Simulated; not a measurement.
# LiNbF6 (R-3): V_Li, q = +1

How does the lattice of LiNbF6 (R-3) respond to V_Li at charge +1, and which states lie at the filling edge? The model is a cell of 64 host atoms with 1 Li taken out.

Program: an electronic-structure code. Level of theory: plane-wave PAW DFT, PBEsol and r2SCAN; relaxation and single points of a defect supercell at fixed charge in a uniform background. Results are calculated unless marked as measured.

Report form: the programs' logs are mostly left out.

In doubt: warnings of the run leave room for a lower electronic state (step 2), so energies may not be the lowest and differences between runs may mislead.

### 1. The starting structure

The cell holds 63 atoms: 7 Li, 8 Nb and 48 F. Cell: a = 11.121 Å, b = 11.121 Å, c = 11.121 Å, α = 60.0°, β = 60.0°, γ = 60.0°. It derives from LiNbF6 (space group R-3). Nearest the centre at fractional (0.250, 0.250, 0.750): F10 at 2.03 Å, F11 at 2.03 Å, F14 at 2.03 Å, F12 at 2.03 Å, F13 at 2.03 Å, F15 at 2.03 Å, Nb57 at 3.93 Å, Nb17 at 3.93 Å. The cell carries charge +1.

As a file:

```xyz
63
Lattice="5.5583 3.2091 9.0824 -5.5583 3.2091 9.0824 0.0000 -6.4182 9.0824" Properties=species:S:1:pos:R:3 pbc="T T T"
Li    0.0000    0.0000    6.8118
Nb    0.0000    0.0000    0.0000
F    -1.4406   -0.8177    7.9843
F     0.0121    1.6565    7.9843
F     1.4285   -0.8388    7.9843
F     1.4406    0.8177    5.6393
F    -0.0121   -1.6565    5.6393
F    -1.4285    0.8388    5.6393
Nb    0.0000   -3.2091    4.5412
F    -1.4406   -4.0268   12.5255
F     0.0121   -1.5526   12.5255
F     1.4285   -4.0478   12.5255
F     1.4406   -2.3914   10.1805
F    -0.0121   -4.8656   10.1805
F    -1.4285   -2.3703   10.1805
Li   -2.7791    1.6045   11.3530
Nb   -2.7791    1.6045    4.5412
F    -4.2198    0.7868   12.5255
F    -2.7670    3.2610   12.5255
F    -1.3507    0.7658   12.5255
F    -1.3385    2.4223   10.1805
F    -2.7913   -0.0519   10.1805
F    -4.2076    2.4433   10.1805
Li   -2.7791   -1.6045   15.8942
Nb   -2.7791   -1.6045    9.0824
F    -4.2198   -2.4223   17.0667
F    -2.7670    0.0519   17.0667
F    -1.3507   -2.4433   17.0667
F    -1.3385   -0.7868   14.7217
F    -2.7913   -3.2610   14.7217
F    -4.2076   -0.7658   14.7217
Li    2.7791    1.6045   11.3530
Nb    2.7791    1.6045    4.5412
F     1.3385    0.7868   12.5255
F     2.7913    3.2610   12.5255
F     4.2076    0.7658   12.5255
F     4.2198    2.4223   10.1805
F     2.7670   -0.0519   10.1805
F     1.3507    2.4433   10.1805
Li    2.7791   -1.6045   15.8942
Nb    2.7791   -1.6045    9.0824
F     1.3385   -2.4223   17.0667
F     2.7913    0.0519   17.0667
F     4.2076   -2.4433   17.0667
F     4.2198   -0.7868   14.7217
F     2.7670   -3.2610   14.7217
F     1.3507   -0.7658   14.7217
Li    0.0000    3.2091   15.8942
Nb    0.0000    3.2091    9.0824
F    -1.4406    2.3914   17.0667
F     0.0121    4.8656   17.0667
F     1.4285    2.3703   17.0667
F     1.4406    4.0268   14.7217
F    -0.0121    1.5526   14.7217
F    -1.4285    4.0478   14.7217
Li    0.0000    0.0000   20.4355
Nb    0.0000    0.0000   13.6236
F    -1.4406   -0.8177   21.6080
F     0.0121    1.6565   21.6080
F     1.4285   -0.8388   21.6080
F     1.4406    0.8177   19.2629
F    -0.0121   -1.6565   19.2629
F    -1.4285    0.8388   19.2629
```

Known beforehand: the electronic dielectric constant, 2.11, and the static one, 6.37, from a response run on this crystal (DFPT, PBEsol) at that run's own cell.

The cell's shortest repeat is 11.1 Å.

Spin is on, and the cell's moment is fixed at 2 μB.

### 2. Geometry, PBEsol

Random displacements of about 0.05 Å break the site symmetry at the start, so that the relaxation can reach a distorted minimum if there is one. Forces are taken at one point at (¼, ¼, ¼). The cell holds 1 electron fewer than the neutral one, with a uniform background that keeps it neutral on the whole. The moment is locked at 2 μB to get this spin state; other moments, where tried, are runs of their own.

Input file qp1_M2.relax/input.yaml:

```yaml
crystal:
  lattice:
    - [2.77914158, 1.60453816, 4.54121163]
    - [-2.77914158, 1.60453816, 4.54121163]
    - [0.0, -3.20907626, 4.54121165]
  atoms:
    - { symbol: Li, position: [0.5, 0.5, 0.5] }
    - { symbol: Nb, position: [0.0, 0.0, 0.0] }
    - { symbol: F, position: [0.2419393, 0.76031231, 0.7559414] }
    - { symbol: F, position: [0.76031231, 0.7559414, 0.2419393] }
    - { symbol: F, position: [0.7559414, 0.2419393, 0.76031231] }
    - { symbol: F, position: [0.7580607, 0.23968769, 0.2440586] }
    - { symbol: F, position: [0.23968769, 0.2440586, 0.7580607] }
    - { symbol: F, position: [0.2440586, 0.7580607, 0.23968769] }
  supercell: [2, 2, 2]
  defects: [{ vacancy: 8 }]
total_charge: 1
basis:
  ecutwfc: 420
  xc_grid: 2
hamiltonian:
  xc: pbesol
kpoints:
  mp_grid: { grid: [1, 1, 1], shift: [0.25, 0.25, 0.25] }
magnetization:
  spin_polarized: true
  initial_magnetization: 2
  spin_locking: { lock_magnetization: hard }
scf:
  occupations: { method: fixed }
  max_iter: 100
output:
  forces: true
  charged_corrections: { epsilon: 2.11, static_epsilon: 6.37 }
relax:
  f_tol: 0.02
  max_steps: 80
  random_displacement: { amplitude: 0.05, seed: 841 }
checkpoint:
  write: "../qp1_M2.relax.run"
  compress: false
  write_wavefunctions: true
  write_every: 100000
```

Launch:

```console
$ dft run input.yaml --threads 4 --pin off --max-ram 7536MiB --backend cpu --events-out ev --progress --plain --runs-dir out
```

It took 10 min on 4 threads of Arm Neoverse V1, shared host; peak memory 3.1 GiB; 39 min of CPU time.

Step by step:

```
step  energy less that of the first step (eV)  largest force component (eV/Å)
   1                                   0.0000                          1.9637
   2                                  -0.4930                          1.0449
   3                                  -0.5570                          0.1935
   4                                  -0.6467                          0.0809
   5                                  -0.6538                          0.0414
   6                                  -0.6550                          0.0128
```

The atoms that moved most (Å, from the sites as typed, ahead of the random displacement, the mean shift of all atoms taken out):

```
atom      dx      dy      dz  length
 F26   0.009  -0.039  -0.029   0.050
 F13   0.003   0.044  -0.016   0.047
 F38   0.035   0.019  -0.023   0.046
  F5   0.026   0.020  -0.029   0.044
 F47   0.001   0.029   0.032   0.043
 F61  -0.032   0.024  -0.014   0.042
 F14   0.019  -0.007  -0.037   0.042
 F11   0.008   0.008   0.039   0.041
```

The largest force component ends at 0.0128 eV/Å, within the tolerance of 0.02 eV/Å. The energy fell by 0.66 eV, counted from the randomly displaced start.

The atoms nearest to the centre after the run:

```
atom  distance (Å)
 F10         2.046
 F12         2.056
 F11         2.056
 F15         2.058
 F14         2.060
 F13         2.069
Nb17         3.904
Nb33         3.914
Nb57         3.914
Nb25         3.916
 Nb2         3.918
Nb41         3.927
```

### 3. Single point on the relaxed structure

Defect states can disperse in a cell of this size, so the energy is taken again at a 2×2×2 shifted mesh, on the relaxed structure. This run also reports how far each state near the gap is spread, and the spin density at the nuclei.

The sampling is now a 2×2×2 shifted mesh.

Input file qp1_M2.point/input.yaml:

```yaml
crystal:
  checkpoint: "../qp1_M2.relax.run"
  host: checkpoint
total_charge: 1
basis:
  ecutwfc: 420
  xc_grid: 2
hamiltonian:
  xc: pbesol
kpoints:
  mp_grid: { grid: [2, 2, 2], shift: [0.5, 0.5, 0.5] }
magnetization:
  spin_polarized: true
  initial_magnetization: 2
  spin_locking: { lock_magnetization: hard }
scf:
  occupations: { method: fermi_dirac, width: 0.01 }
  max_iter: 100
output:
  forces: true
  eigenvalues: true
  charged_corrections:
    epsilon: 2.11
    static_epsilon: 6.37
    defect_position: [0.25, 0.25, 0.75]
  eigenstates: { localisation: true }
  populations: true
  efg: {}
checkpoint:
  read: "../qp1_M2.relax.run"
  write: "../qp1_M2.point.run"
  compress: false
  write_wavefunctions: false
  write_every: 100000
```

The job ended after 4.2 min (4 threads; peak memory 5.4 GiB).

Under PBEsol at a 2×2×2 shifted mesh the largest force component on this structure is 0.04 eV/Å.

From eigenstates.tsv, first k-point; energies on the run's zero. The participation number counts the atoms that a state is spread over, of 63; bands count from 0.

```
spin  band  energy (eV)  occupation  participation  largest share on  share
down   222       -1.399        1.00           39.0               F54   0.04
down   223       -1.392        1.00           38.2               F52   0.04
down   224       -1.364        1.00           38.2               F14   0.04
down   225       -1.293        0.77           27.8                F4   0.06
down   226       -1.293        0.77           27.7               F42   0.05
down   227       -1.289        0.69           30.7                F4   0.05
down   228       -1.223        0.00           30.7               F54   0.05
down   229       -1.221        0.00           30.7               F52   0.05
down   230       -1.218        0.00           31.6               F53   0.05
down   231        4.219        0.00           16.0               Nb9   0.13
down   232        4.226        0.00           15.2               Nb9   0.14
  up   225       -1.364        1.00           31.2               F51   0.05
  up   226       -1.362        1.00           31.3               F52   0.05
  up   227       -1.360        1.00           35.7               F50   0.04
  up   228       -1.344        1.00           26.0               F59   0.06
  up   229       -1.344        1.00           26.1               F21   0.06
  up   230       -1.338        1.00           33.3                F4   0.04
  up   231        4.216        0.00           15.9               Nb9   0.13
  up   232        4.223        0.00           15.1               Nb9   0.14
  up   233        4.224        0.00           15.1               Nb9   0.14
  up   234        4.249        0.00           15.0               Nb2   0.10
  up   235        4.291        0.00           13.8              Nb33   0.11
```

Löwdin populations of the atoms near the centre, and their excess over far atoms of the same element, which can also hold differences between inequivalent host sites (the log counts sites from 0):

```
atom  distance from the centre (Å)  electrons  excess
 F10                          2.05      7.284  -0.106
 F12                          2.06      7.284  -0.106
 F11                          2.06      7.284  -0.105
 F15                          2.06      7.284  -0.105
 F14                          2.06      7.284  -0.106
 F13                          2.07      7.284  -0.105
Nb17                          3.90     11.052   0.002
Nb33                          3.91     11.052   0.002
```

The largest moments in the atoms' spheres: F53 0.08, F54 0.08, F52 0.08, F50 0.08, F55 0.08, F51 0.08 μB.

Contact couplings A = (2/3) μ0 ge μB gN μN ρs / (2S h), for each element's most abundant magnetic isotope:

```
atom  isotope  distance from the centre (Å)  contact spin density (e/Å³)  A (MHz)
Nb25     93Nb                          3.92                      -0.0814     -6.6
Nb57     93Nb                          3.91                      -0.0813     -6.6
Nb41     93Nb                          3.93                      -0.0813     -6.6
Nb33     93Nb                          3.91                      -0.0813     -6.6
Nb17     93Nb                          3.90                      -0.0813     -6.6
 Nb2     93Nb                          3.92                      -0.0813     -6.6
 F53      19F                          5.84                       0.0135      4.2
 F54      19F                          5.85                       0.0135      4.2
 F50      19F                          5.86                       0.0135      4.2
 F52      19F                          5.85                       0.0135      4.2
```

### 4. Single point, r2SCAN

r2SCAN on the same structure is run to see how far the result rests on the functional, though not on the errors that semilocal functionals share; the sampling changes too, to one point at (¼, ¼, ¼), so differences hold both changes.

The sampling is now one point at (¼, ¼, ¼).

Input file qp1_M2.r2scan/input.yaml:

```yaml
crystal:
  checkpoint: "../qp1_M2.relax.run"
  host: checkpoint
total_charge: 1
basis:
  ecutwfc: 500
  xc_grid: 2
hamiltonian:
  xc: r2scan
kpoints:
  mp_grid: { grid: [1, 1, 1], shift: [0.25, 0.25, 0.25] }
magnetization:
  spin_polarized: true
  initial_magnetization: 2
  spin_locking: { lock_magnetization: hard }
scf:
  occupations: { method: fermi_dirac, width: 0.01 }
  max_iter: 100
output:
  forces: true
  eigenvalues: true
  charged_corrections:
    epsilon: 2.11
    static_epsilon: 6.37
    defect_position: [0.25, 0.25, 0.75]
checkpoint:
  write: "../qp1_M2.r2scan.run"
  compress: false
  write_wavefunctions: false
  write_every: 100000
```

The job ended after 2.6 min (4 threads; peak memory 4.2 GiB; 10 min of CPU time).

Under r2SCAN at one point at (¼, ¼, ¼) the largest force component on this structure is 0.09 eV/Å. Filled and empty levels lie 0.00 eV apart, against 0.00 eV under PBEsol at the same k-points.

The largest moments in the atoms' spheres: F53 0.09, F54 0.09, F52 0.09, F50 0.09, F55 0.09, F51 0.09 μB.

From the caveats of place-levels on the PBEsol run of this state at a 2×2×2 shifted mesh, each cut to its opening words:

- charge +1 (2 μB): it parts from the run at its places by a charge that spreads by about 4.2 Å along one vector (1.6 Å or more is wide), by its potential at epsilon 2.11, taken [...]
- charge +1 (2 μB): a band-filling correction moves a carrier to the host's band edge, which changes its energy by -0.208 eV

### 5. What came out

| Item | Value |
| --- | --- |
| charge | +1 |
| total moment | 2.00 μB, locked in the input |
| energy gained in the first finished relaxation of this state as set up | 0.66 eV, from the randomly displaced start |
| largest displacement from the ideal sites (PBEsol) | 0.05 Å |
| atoms nearest to the centre (PBEsol) | F 2.05, F 2.06, F 2.06, F 2.06, F 2.06, F 2.07 Å |
| states at the filling edge | filled in part |
| largest moment in an atom's sphere | 0.08 μB on F53; 5 others come within a tenth of that |
| largest moment in an atom's sphere | 0.09 μB on F53; 5 others come within a tenth of that |

**Reading.** At charge +1 the cell relaxes by 0.66 eV from its start (a figure that depends in part on that start) in its first finished relaxation; after the last one (PBEsol) atoms stand up to 0.05 Å from the ideal sites. place-levels (PBEsol) holds charge +1 at 2 μB (lowest) and 0 μB (0.03 eV over the lowest), and puts (+1/0) at 0.00 eV (with band filling) above the valence top, with a gap of 5.46 eV. The energy fell by 0.655 eV from the randomly displaced start; against the sites as typed, F26 ends farthest off, by 0.05 Å, once the mean shift is taken out. Against a neutral run at the same places, place-levels reads the difference in charge as wide (4.22 Å where it is widest against the cell, wide from 1.57 Å); the carrier so read can be that of either run. Under PBEsol at a 2×2×2 shifted mesh, some levels at the filling edge are filled in part, under a smearing of 0.01 eV. Under PBEsol at a 2×2×2 shifted mesh, the place-levels run that reads this state adds a band-filling term of -0.21 eV, which it does where it finds carriers beyond a band edge of the host. Under PBEsol the spin or a carrier reads as spread out; as far as it is, those hyperfine couplings shrink as the cell grows and aren't those of a centre alone. Under r2SCAN at one point at (¼, ¼, ¼), the place-levels run that reads this state adds a band-filling term of -0.19 eV, which it does where it finds carriers beyond a band edge of the host. Keep in mind: PBEsol makes the gap too small and tends to spread out bound carriers.

[Logs are printed without paths, hosts, clocks, repeated set-up lines and the standing remarks that a program may print on its own settings, such as how far it seeks lower states.]

[Hosts, paths, dates, database ids (printed as entryN), source tags and the programs' standing remarks are cut or masked in the printed files.]

[A defect's name tells the site on which it was built; relaxed atoms can leave that site.]

[For some hosts the program warned that the k-mesh of the response run may be too coarse for force constants and the static dielectric constant; such warnings are not shown here.]
